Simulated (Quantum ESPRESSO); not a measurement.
# SmB2: magnetism against volume

Wanted: the trend of the moments of SmB2 with volume.

Method: PBE; plane waves with SSSP 1.3 efficiency PBE potentials, no spin-orbit coupling, in Quantum ESPRESSO 7.5.

Report form: the programs' logs are mostly left out.

## 1. The structure

It takes space group P6/mmm (No. 191, hexagonal). Conventional cell: a = 3.310 Å, b = 3.310 Å, c = 4.019 Å, α = 90.00°, β = 90.00°, γ = 120.00°. Sm has 12 B at 2.77 Å nearest. Nearest to B lie 3 B at 1.91 Å and 6 Sm at 2.77 Å. Farther neighbours are not listed.

Coordinates:

```cif
data_structure
_symmetry_space_group_name_H-M 'P 1'
_symmetry_Int_Tables_number 1
_cell_length_a 3.3100
_cell_length_b 3.3100
_cell_length_c 4.0190
_cell_angle_alpha 90.000
_cell_angle_beta 90.000
_cell_angle_gamma 120.000
_cell_volume 38.13
loop_
_atom_site_label
_atom_site_type_symbol
_atom_site_fract_x
_atom_site_fract_y
_atom_site_fract_z
_atom_site_occupancy
Sm1 Sm 0.00000 0.00000 0.00000 1
B2 B 0.33333 0.66667 0.50000 1
B3 B 0.66667 0.33333 0.50000 1
```

The cell comes from the Crystallography Open Database.

The settings of this session are cheaper than careful work needs (see the inputs), so it shows what such settings give, not the properties of the crystal.

## 2. Volume 0.94, ferro +

All lengths scale alike; the factor is that of the volume. Atoms keep their fractional places. Seeded atoms are those given a starting moment.

ASE passes magmoms on as starting_magnetization. pw.x reads values of 1 or more as Bohr magnetons; where all are smaller, it reads them as fractions of the valence charge.

The input, pw.py:

```python
from ase import Atoms
from ase.calculators.espresso import Espresso, EspressoProfile

atoms = Atoms(['Sm', 'B', 'B'],
    cell=[[3.24243002, 0.0, 0.0],
         [-1.62121501, 2.80802677, 0.0],
         [0.0, 0.0, 3.93695657]],
    scaled_positions=[[0.0, 0.0, 0.0],
         [0.33333333, 0.66666667, 0.5],
         [0.66666667, 0.33333333, 0.5]],
    pbc=True,
    magmoms=[5.0, 0.0, 0.0])
input_data = {
    'control': {'calculation': 'scf', 'prefix': 'pwscf', 'outdir': './tmp', 'disk_io': 'nowf', 'tprnfor': True, 'tstress': True},
    'system': {'ecutwfc': 50.0, 'nbnd': 21, 'occupations': 'smearing', 'smearing': 'fd', 'degauss': 0.00734986, 'nspin': 2},
    'electrons': {'conv_thr': 6e-09, 'electron_maxstep': 150, 'mixing_beta': 0.3},
}
atoms.calc = Espresso(
    profile=EspressoProfile(command='mpirun -n 2 pw.x -nk 2', pseudo_dir='pseudo'),
    pseudopotentials={'Sm': 'Sm.paw.z_16.atompaw.wentzcovitch.v1.2.upf', 'B': 'b_pbe_v1.4.uspp.F.UPF'},
    input_data=input_data,
    kpts=(10, 10, 10),
    koffset=(0, 0, 0))
atoms.get_potential_energy()
energy = atoms.calc.results['free_energy']
print(f'free energy: {energy:.6f} eV')
print('site moments (muB):', atoms.get_magnetic_moments().round(3))
```

The input, espresso.pwi:

```
&CONTROL
   calculation      = 'scf'
   tstress          = .true.
   tprnfor          = .true.
   outdir           = './tmp'
   prefix           = 'pwscf'
   disk_io          = 'nowf'
   pseudo_dir       = 'pseudo'
/
&SYSTEM
   nbnd             = 21
   ecutwfc          = 50.0
   occupations      = 'smearing'
   degauss          = 0.00734986
   smearing         = 'fd'
   nspin            = 2
   starting_magnetization(1) = 5.0
   starting_magnetization(2) = 0.0
   ntyp             = 2
   nat              = 3
   ibrav            = 0
/
&ELECTRONS
   electron_maxstep = 150
   conv_thr         = 6e-09
   mixing_beta      = 0.3
/
&IONS
/
&CELL
/
&FCP
/
&RISM
/
ATOMIC_SPECIES
Sm  150.36 Sm.paw.z_16.atompaw.wentzcovitch.v1.2.upf
B  10.81 b_pbe_v1.4.uspp.F.UPF

K_POINTS automatic
10 10 10  0 0 0

CELL_PARAMETERS angstrom
3.24243002000000 0.00000000000000 0.00000000000000
-1.62121501000000 2.80802677000000 0.00000000000000
0.00000000000000 0.00000000000000 3.93695657000000

ATOMIC_POSITIONS angstrom
Sm  0.0000000000 0.0000000000 0.0000000000  
B  -0.0000000162 1.8720178560 1.9684782850  
B  1.6212150262 0.9360089140 1.9684782850
```

Launch:

```console
$ OMP_NUM_THREADS=1 python3 pw.py > pw.log
```

Wall time 88 s (2 MPI ranks of Arm Neoverse V2, shared host); peak memory 0.39 GiB.

Spin moment in the atom's sphere by atom:

| atom | spin moment in the atom's sphere (μB) |
| --- | --- |
| Sm1 | 5.29 |
| B2 | -0.02 |
| B3 | -0.02 |

This step gave:

```yaml
smearing_term_ts: 0.2169 eV
pressure: 8.340 GPa
magnetization: 5.654 μB
absolute_magnetization: 5.817 μB
final_state: ferromagnetic
```

## 3. Volume 0.94, no spin polarisation

Changes to pw.py since step 2:

```diff
@@ -10,7 +10,6 @@
          [0.66666667, 0.33333333, 0.5]],
-    pbc=True,
-    magmoms=[5.0, 0.0, 0.0])
+    pbc=True)
 input_data = {
     'control': {'calculation': 'scf', 'prefix': 'pwscf', 'outdir': './tmp', 'disk_io': 'nowf', 'tprnfor': True, 'tstress': True},
-    'system': {'ecutwfc': 50.0, 'nbnd': 21, 'occupations': 'smearing', 'smearing': 'fd', 'degauss': 0.00734986, 'nspin': 2},
+    'system': {'ecutwfc': 50.0, 'nbnd': 18, 'occupations': 'smearing', 'smearing': 'fd', 'degauss': 0.00734986},
     'electrons': {'conv_thr': 6e-09, 'electron_maxstep': 150, 'mixing_beta': 0.3},
@@ -26,2 +25 @@
 print(f'free energy: {energy:.6f} eV')
-print('site moments (muB):', atoms.get_magnetic_moments().round(3))
```

Changes to espresso.pwi since step 2:

```diff
@@ -10,3 +10,3 @@
 &SYSTEM
-   nbnd             = 21
+   nbnd             = 18
    ecutwfc          = 50.0
@@ -15,5 +15,2 @@
    smearing         = 'fd'
-   nspin            = 2
-   starting_magnetization(1) = 5.0
-   starting_magnetization(2) = 0.0
    ntyp             = 2
@@ -36,4 +33,4 @@
 ATOMIC_SPECIES
-Sm  150.36 Sm.paw.z_16.atompaw.wentzcovitch.v1.2.upf
-B  10.81 b_pbe_v1.4.uspp.F.UPF
+Sm 150.36 Sm.paw.z_16.atompaw.wentzcovitch.v1.2.upf
+B 10.81 b_pbe_v1.4.uspp.F.UPF
 
@@ -48,4 +45,4 @@
 ATOMIC_POSITIONS angstrom
-Sm  0.0000000000 0.0000000000 0.0000000000  
-B  -0.0000000162 1.8720178560 1.9684782850  
-B  1.6212150262 0.9360089140 1.9684782850
+Sm 0.0000000000 0.0000000000 0.0000000000  
+B -0.0000000162 1.8720178560 1.9684782850  
+B 1.6212150262 0.9360089140 1.9684782850
```

Launch:

```console
$ OMP_NUM_THREADS=1 python3 pw.py > pw.log
```

Wall time 35 s (2 MPI ranks); peak memory 0.26 GiB.

This step gave:

```yaml
smearing_term_ts: 0.5656 eV
pressure: -2.754 GPa
final_state: non-magnetic (no spin polarisation)
```

## 4. Volume 1.1, ferro +

The input, pw.py:

```python
from ase import Atoms
from ase.calculators.espresso import Espresso, EspressoProfile

atoms = Atoms(['Sm', 'B', 'B'],
    cell=[[3.41684718, 0.0, 0.0],
         [-1.70842359, 2.95907646, 0.0],
         [0.0, 0.0, 4.14873378]],
    scaled_positions=[[0.0, 0.0, 0.0],
         [0.33333333, 0.66666667, 0.5],
         [0.66666667, 0.33333333, 0.5]],
    pbc=True,
    magmoms=[5.0, 0.0, 0.0])
input_data = {
    'control': {'calculation': 'scf', 'prefix': 'pwscf', 'outdir': './tmp', 'disk_io': 'nowf', 'tprnfor': True, 'tstress': True},
    'system': {'ecutwfc': 50.0, 'nbnd': 21, 'occupations': 'smearing', 'smearing': 'fd', 'degauss': 0.00734986, 'nspin': 2},
    'electrons': {'conv_thr': 6e-09, 'electron_maxstep': 150, 'mixing_beta': 0.3},
}
atoms.calc = Espresso(
    profile=EspressoProfile(command='mpirun -n 2 pw.x -nk 2', pseudo_dir='pseudo'),
    pseudopotentials={'Sm': 'Sm.paw.z_16.atompaw.wentzcovitch.v1.2.upf', 'B': 'b_pbe_v1.4.uspp.F.UPF'},
    input_data=input_data,
    kpts=(10, 10, 10),
    koffset=(0, 0, 0))
atoms.get_potential_energy()
energy = atoms.calc.results['free_energy']
print(f'free energy: {energy:.6f} eV')
print('site moments (muB):', atoms.get_magnetic_moments().round(3))
```

Launch:

```console
$ OMP_NUM_THREADS=1 python3 pw.py > pw.log
```

Wall time 97 s (2 MPI ranks); peak memory 0.42 GiB; 3.2 min of CPU time.

Read from the output:

```yaml
smearing_term_ts: 0.2314 eV
pressure: -10.69 GPa
magnetization: 5.783 μB
absolute_magnetization: 5.938 μB
final_state: ferromagnetic
largest_moment: 5.415 μB
```

## 5. All points

The runs not shown differ from these in the moved quantity alone.

States, by row:

| volume | ferro + | no spin polarisation |
| --- | --- | --- |
| 0.94 | ferromagnetic | non-magnetic |
| 0.97 | ferromagnetic | non-magnetic |
| 1 | ferromagnetic | non-magnetic |
| 1.03 | ferromagnetic | non-magnetic |
| 1.06 | ferromagnetic | non-magnetic |
| 1.1 | ferromagnetic | non-magnetic |

Largest site moment, ferro + against volume:

| volume (factor) | largest site moment, ferro + (μB) |
| --- | --- |
| 0.9400 | 5.29 |
| 0.9700 | 5.32 |
| 1.0000 | 5.34 |
| 1.0300 | 5.37 |
| 1.0600 | 5.39 |
| 1.1000 | 5.42 |

Table of energy less that of the parallel start, no spin polarisation by volume:

| volume (factor) | energy less that of the parallel start, no spin polarisation (meV a seeded atom) |
| --- | --- |
| 0.9400 | 3619 |
| 0.9700 | 3695 |
| 1.0000 | 3765 |
| 1.0300 | 3830 |
| 1.0600 | 3890 |
| 1.1000 | 3964 |

Table of energy over the lowest by volume; values in meV an atom:

| volume (factor) | ferro + | no spin polarisation |
| --- | --- | --- |
| 0.9400 | 17.7 | 1224 |
| 0.9700 | 3.61 | 1235 |
| 1.0000 | 0 | 1255 |
| 1.0300 | 5.51 | 1282 |
| 1.0600 | 18.9 | 1316 |
| 1.1000 | 47.1 | 1368 |

## 6. Summary of results

```yaml
moment_parallel_start: 5.29 to 5.42 μB
states_met_from_these_starts: ferromagnetic
```

**Reading.** The moment of the parallel start goes from 5.29 μB at 0.94 to 5.42 μB at 1.1. The net moment of the cell goes from 5.65 to 5.78 μB. The radius of the spheres follows the nearest distance, so part of the change of the site moments is the spheres'. Only a parallel start was run beside the spinless one, so opposed or spiral orders, which may lie lower, are not probed. Open 4f shells have many stationary orbital fillings, so the state need not be the lowest, and spin-only moments miss the orbital part. Without a U the 4f states are treated as itinerant, which they seldom are. Energies are free energies at an electronic temperature of 1160 K, which lowers moments and differences where the moments are itinerant.

[Logs and program files are shortened in this print: banners, set-up blocks, solver, clock and traceback lines can be left out without a mark of their own.]

[Logs are printed without paths, hosts, clocks, repeated set-up lines and the standing remarks that a program may print on its own settings, such as how far it seeks lower states.]

[Hosts, paths, dates, database ids (printed as entryN), source tags and the programs' standing remarks are cut or masked in the printed files.]

[Where a cell is said to come from a database of computed structures, the database is the Materials Project.]
